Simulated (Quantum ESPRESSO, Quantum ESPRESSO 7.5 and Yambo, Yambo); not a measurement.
## MoSe2 (P6_3/mmc): G0W0 with Yambo, start to end

Aim: the G0W0 gap of MoSe2 (P6_3/mmc) on PBE, step by step.

Main program and level: Quantum ESPRESSO 7.5 and Yambo 5.3.0; PBE and many-body steps on it, plane waves.

The database entry behind the starting cell has ideal inner coordinates that were not refined, so it need not match the best structure at ambient conditions.

**1. Set-up**

The structure is hexagonal, space group P6_3/mmc (No. 194). The conventional cell has a = 3.288 Å, b = 3.288 Å, c = 12.900 Å, α = 90.00°, β = 90.00°, γ = 120.00°. Mo has 6 Se at 2.53 Å nearest. Nearest to Se lie 3 Mo at 2.53 Å. Farther neighbours and most contacts between anions are not listed.

Structure file:

```cif
data_structure
_symmetry_space_group_name_H-M 'P6_3/mmc'
_symmetry_Int_Tables_number 194
_cell_length_a 3.2880
_cell_length_b 3.2880
_cell_length_c 12.9000
_cell_angle_alpha 90.000
_cell_angle_beta 90.000
_cell_angle_gamma 120.000
_cell_volume 120.78
loop_
_atom_site_label
_atom_site_type_symbol
_atom_site_symmetry_multiplicity
_atom_site_Wyckoff_symbol
_atom_site_fract_x
_atom_site_fract_y
_atom_site_fract_z
_atom_site_occupancy
Mo1 Mo 2 c 0.33333 0.66667 0.25000 1
Se1 Se 4 f 0.33333 0.66667 0.62024 1
```

Geometry: measured (diffraction); atoms relaxed with PBE. The runs that relaxed it are not among those shown.

**2. Ground state**

This step: Quantum ESPRESSO 7.5; DFT, PBE, plane waves, norm-conserving pseudopotentials.

The ground-state density comes first.

pw.in reads:

```
&control
  calculation = 'scf'
  prefix = 'x'
  outdir = 'o'
  pseudo_dir = 'pseudo'
/
&system
  ibrav = 0
  nat = 6
  ntyp = 2
  ecutwfc = 104.0
  nbnd = 69
  force_symmorphic = .true.
/
&electrons
  conv_thr = 1e-10
  electron_maxstep = 80
  mixing_beta = 0.5
/
ATOMIC_SPECIES
  Mo 95.95 Mo.upf
  Se 78.971 Se.upf
CELL_PARAMETERS angstrom
  3.2880000000 0.0000000000 0.0000000000
  -1.6440000000 2.8474915276 0.0000000000
  0.0000000000 0.0000000000 12.9000000000
ATOMIC_POSITIONS crystal
  Mo 0.3333333333 0.6666666667 0.2500000000
  Mo 0.6666666667 0.3333333333 0.7500000000
  Se 0.3333333333 0.6666666667 0.6202353163
  Se 0.6666666667 0.3333333333 0.1202353163
  Se 0.3333333333 0.6666666667 0.8797646837
  Se 0.6666666667 0.3333333333 0.3797646837
K_POINTS automatic
  6 6 2 0 0 0
```

Launch:

```console
> OMP_NUM_THREADS=1 mpirun -n 4 pw.x -nk 4 -in pw.in > pw.out
```

What it wrote:

```text
Program PWSCF v.7.5 starts

     This program is part of the open-source Quantum ESPRESSO suite
     for quantum simulation of materials; please cite
         "P. Giannozzi et al., J. Phys.:Condens. Matter 21 395502 (2009);
         "P. Giannozzi et al., J. Phys.:Condens. Matter 29 465901 (2017);
         "P. Giannozzi et al., J. Chem. Phys. 152 154105 (2020);
     in publications or presentations arising from this work. More details at
     Message from routine setup:
     using ibrav=0 with symmetry is DISCOURAGED, use correct ibrav instead

     G-vector sticks info

     bravais-lattice index     =            0
     lattice parameter (alat)  =       6.2134  a.u.
     unit-cell volume          =     815.0431 (a.u.)^3
     number of atoms/cell      =            6
     number of atomic types    =            2
     number of electrons       =       124.00
     number of Kohn-Sham states=           69
     kinetic-energy cutoff     =     104.0000  Ry
     charge density cutoff     =     416.0000  Ry
     scf convergence threshold =      1.0E-10
     mixing beta               =       0.5000
     number of iterations used =            8  plain     mixing
     Exchange-correlation= PBE
                           (   1   4   3   4   0   0   0)

     celldm(1)=   6.213419  celldm(2)=   0.000000  celldm(3)=   0.000000
     celldm(4)=   0.000000  celldm(5)=   0.000000  celldm(6)=   0.000000

     crystal axes: (cart. coord. in units of alat)
               a(1) = (   1.000000   0.000000   0.000000 )
               a(2) = (  -0.500000   0.866025   0.000000 )
               a(3) = (   0.000000   0.000000   3.923358 )

     reciprocal axes: (cart. coord. in units 2 pi/alat)
               b(1) = (  1.000000  0.577350 -0.000000 )
               b(2) = (  0.000000  1.154701  0.000000 )
               b(3) = (  0.000000 -0.000000  0.254884 )
     Pseudo is Norm-conserving + core correction, Zval = 14.0
     Generated using ONCVPSP code by D. R. Hamann
     Using radial grid of 1640 points,  6 beta functions with:
     Pseudo is Norm-conserving + core correction, Zval = 24.0
     Generated using ONCVPSP code by D. R. Hamann
     Using radial grid of 1214 points,  6 beta functions with:
     Mo               14.00    95.95000     Mo( 1.00)
     Se               24.00    78.97100     Se( 1.00)

     12 Sym. Ops., with inversion, found

   Cartesian axes

     site n.     atom                  positions (alat units)
         1        Mo     tau(   1) = (  -0.0000000   0.5773503   0.9808394  )
         2        Mo     tau(   2) = (   0.5000000   0.2886751   2.9425182  )
         3        Se     tau(   3) = (  -0.0000000   0.5773503   2.4334050  )
         4        Se     tau(   4) = (   0.5000000   0.2886751   0.4717261  )
         5        Se     tau(   5) = (  -0.0000000   0.5773503   3.4516315  )
         6        Se     tau(   6) = (   0.5000000   0.2886751   1.4899527  )

     number of k points=    14
                       cart. coord. in units 2pi/alat
        k(    1) = (   0.0000000   0.0000000   0.0000000), wk =   0.0277778
        k(    2) = (   0.0000000   0.0000000  -0.1274419), wk =   0.0277778
        k(    3) = (   0.0000000   0.1924501   0.0000000), wk =   0.1666667
        k(    4) = (   0.0000000   0.1924501  -0.1274419), wk =   0.1666667
        k(    5) = (   0.0000000   0.3849002   0.0000000), wk =   0.1666667
        k(    6) = (   0.0000000   0.3849002  -0.1274419), wk =   0.1666667
        k(    7) = (   0.0000000  -0.5773503   0.0000000), wk =   0.0833333
        k(    8) = (   0.0000000  -0.5773503  -0.1274419), wk =   0.0833333
        k(    9) = (   0.1666667   0.2886751   0.0000000), wk =   0.1666667
        k(   10) = (   0.1666667   0.2886751  -0.1274419), wk =   0.1666667
        k(   11) = (   0.1666667   0.4811252   0.0000000), wk =   0.3333333
        k(   12) = (   0.1666667   0.4811252  -0.1274419), wk =   0.3333333
        k(   13) = (   0.3333333   0.5773503   0.0000000), wk =   0.0555556
        k(   14) = (   0.3333333   0.5773503  -0.1274419), wk =   0.0555556

     Dense  grid:   116841 G-vectors     FFT dimensions: (  45,  45, 160)

     Initial potential from superposition of free atoms

     starting charge     123.9968, renormalised to     124.0000
     Starting wfcs are   72 randomized atomic wfcs

     per-process dynamical memory:   156.1 Mb

     Self-consistent Calculation

     iteration #  1     ecut=   104.00 Ry     beta= 0.50

     Threshold (ethr) on eigenvalues was too large:
     Diagonalizing with lowered threshold

     total energy              =   -2987.27707841 Ry
     estimated scf accuracy    <       0.59194568 Ry

     iteration #  2     ecut=   104.00 Ry     beta= 0.50

     total energy              =   -2987.13439766 Ry
     estimated scf accuracy    <       2.50558269 Ry

     iteration #  3     ecut=   104.00 Ry     beta= 0.50

     total energy              =   -2987.49956507 Ry
     estimated scf accuracy    <       0.08780930 Ry

     iteration #  4     ecut=   104.00 Ry     beta= 0.50

     total energy              =   -2987.50501378 Ry
     estimated scf accuracy    <       0.00602270 Ry

     iteration #  5     ecut=   104.00 Ry     beta= 0.50

     total energy              =   -2987.50579322 Ry
     estimated scf accuracy    <       0.00915322 Ry

     iteration #  6     ecut=   104.00 Ry     beta= 0.50

     total energy              =   -2987.50603443 Ry
     estimated scf accuracy    <       0.00138135 Ry

     iteration #  7     ecut=   104.00 Ry     beta= 0.50

     total energy              =   -2987.50627563 Ry
     estimated scf accuracy    <       0.00010263 Ry

     iteration #  8     ecut=   104.00 Ry     beta= 0.50

     total energy              =   -2987.50627885 Ry
     estimated scf accuracy    <       0.00001539 Ry

     iteration #  9     ecut=   104.00 Ry     beta= 0.50

     total energy              =   -2987.50628122 Ry
     estimated scf accuracy    <       0.00000021 Ry

     iteration # 10     ecut=   104.00 Ry     beta= 0.50

     total energy              =   -2987.50628123 Ry
     estimated scf accuracy    <       0.00000013 Ry

     iteration # 11     ecut=   104.00 Ry     beta= 0.50

     total energy              =   -2987.50628125 Ry
     estimated scf accuracy    <          1.4E-09 Ry

     iteration # 12     ecut=   104.00 Ry     beta= 0.50

     total energy              =   -2987.50628125 Ry
     estimated scf accuracy    <          1.4E-09 Ry

     iteration # 13     ecut=   104.00 Ry     beta= 0.50

     End of self-consistent calculation

          k = 0.0000 0.0000 0.0000 ( 14581 PWs)   bands (ev):

  -194.5484-194.5484-194.5484-194.5484-134.0470-134.0470-134.0470-134.0470
  -134.0470-134.0470-134.0470-134.0470-133.9988-133.9988-133.9988-133.9988
   -47.6119 -47.6119 -34.2403 -34.2403 -34.2403 -34.2403 -34.2400 -34.2400
   -34.2400 -34.2400 -34.1989 -34.1989 -34.1986 -34.1986 -34.1980 -34.1980
   -34.1977 -34.1977 -34.1836 -34.1832 -34.1815 -34.1812 -21.7761 -21.7760
   -21.5788 -21.5788 -21.5788 -21.5788  -1.2498  -0.9353  -0.3355   0.1298
     7.1142   8.2967  10.1564  11.0942  11.0942  11.1117  11.1117  12.0668
    12.0668  12.1182  12.1182  12.4608  12.8086  13.5667  16.0601  16.0601
    16.1352  16.1352  16.2129  16.2129  16.4276

          k = 0.0000 0.0000-0.1274 ( 14564 PWs)   bands (ev):

  -194.5484-194.5484-194.5484-194.5484-134.0470-134.0470-134.0470-134.0470
  -134.0470-134.0470-134.0470-134.0470-133.9988-133.9988-133.9988-133.9988
   -47.6119 -47.6119 -34.2403 -34.2403 -34.2403 -34.2403 -34.2400 -34.2400
   -34.2400 -34.2400 -34.1988 -34.1988 -34.1988 -34.1988 -34.1978 -34.1978
   -34.1978 -34.1978 -34.1834 -34.1834 -34.1814 -34.1814 -21.7761 -21.7761
   -21.5788 -21.5788 -21.5788 -21.5788  -1.1259  -1.1259  -0.0716  -0.0716
[...]
16.0776  16.0776  16.3400  16.3400  16.3400

          k = 0.0000 0.1925 0.0000 ( 14561 PWs)   bands (ev):

  -194.5484-194.5484-194.5484-194.5484-134.0470-134.0470-134.0470-134.0470
  -134.0470-134.0470-134.0470-134.0470-133.9988-133.9988-133.9988-133.9988
[...]
-34.2389 -34.2389 -34.1991 -34.1990 -34.1987 -34.1987 -34.1986 -34.1983
   -34.1981 -34.1978 -34.1830 -34.1828 -34.1810 -34.1807 -21.7615 -21.7614
   -21.6462 -21.6462 -21.5942 -21.5942  -0.8726  -0.5693  -0.1053   0.3145
     7.5595   8.7186   9.7605  10.1887  10.2720  10.9071  11.4460  11.4915
    11.5186  11.5915  11.9338  12.4914  12.7761  12.9329  15.1492  15.5006
    15.6918  15.7108  15.8927  15.9710  16.4510

          k = 0.0000 0.1925-0.1274 ( 14566 PWs)   bands (ev):

     [... further k-points ...]

     highest occupied, lowest unoccupied level (ev):    13.5667   14.4100

!    total energy              =   -2987.50628125 Ry
     estimated scf accuracy    <          4.8E-12 Ry

     The total energy is the sum of the following terms:
     one-electron contribution =   -2433.05966844 Ry
     hartree contribution      =    1141.59367371 Ry
     xc contribution           =    -272.18382536 Ry
     ewald contribution        =   -1423.85646116 Ry

     convergence has been achieved in  13 iterations

     XML data file, charge density, pseudopotentials, collected wavefunctions

=------------------------------------------------------------------------------=
   JOB DONE.
=------------------------------------------------------------------------------=
```

Wall time 87 s (4 MPI ranks of Arm Neoverse V2, shared host); peak memory 1 GiB.

Numbers from this step:

```
total energy               : -40647.0937 eV
gap                        : 0.8434 eV
k of the valence top       : 0, 0, 0
k of the conduction bottom : 0.1667, 0.1667, 0
least direct gap           : 1.442 eV
```

The gap is indirect, with the least direct gap 0.60 eV higher.

(Part 1 of 3 ends here.)

[Paths, hosts, dates, memory and timing lines, banners, echoed tables and standing remarks are left out of the program output.]

[Logs are printed without paths, hosts, clocks, repeated set-up lines and the standing remarks that a program may print on its own settings, such as how far it seeks lower states.]

[Runs of the session that timed out or met a known fault of the program may be left out.]

[Hosts, paths, dates, database ids (printed as entryN), source tags and the programs' standing remarks are cut or masked in the printed files.]
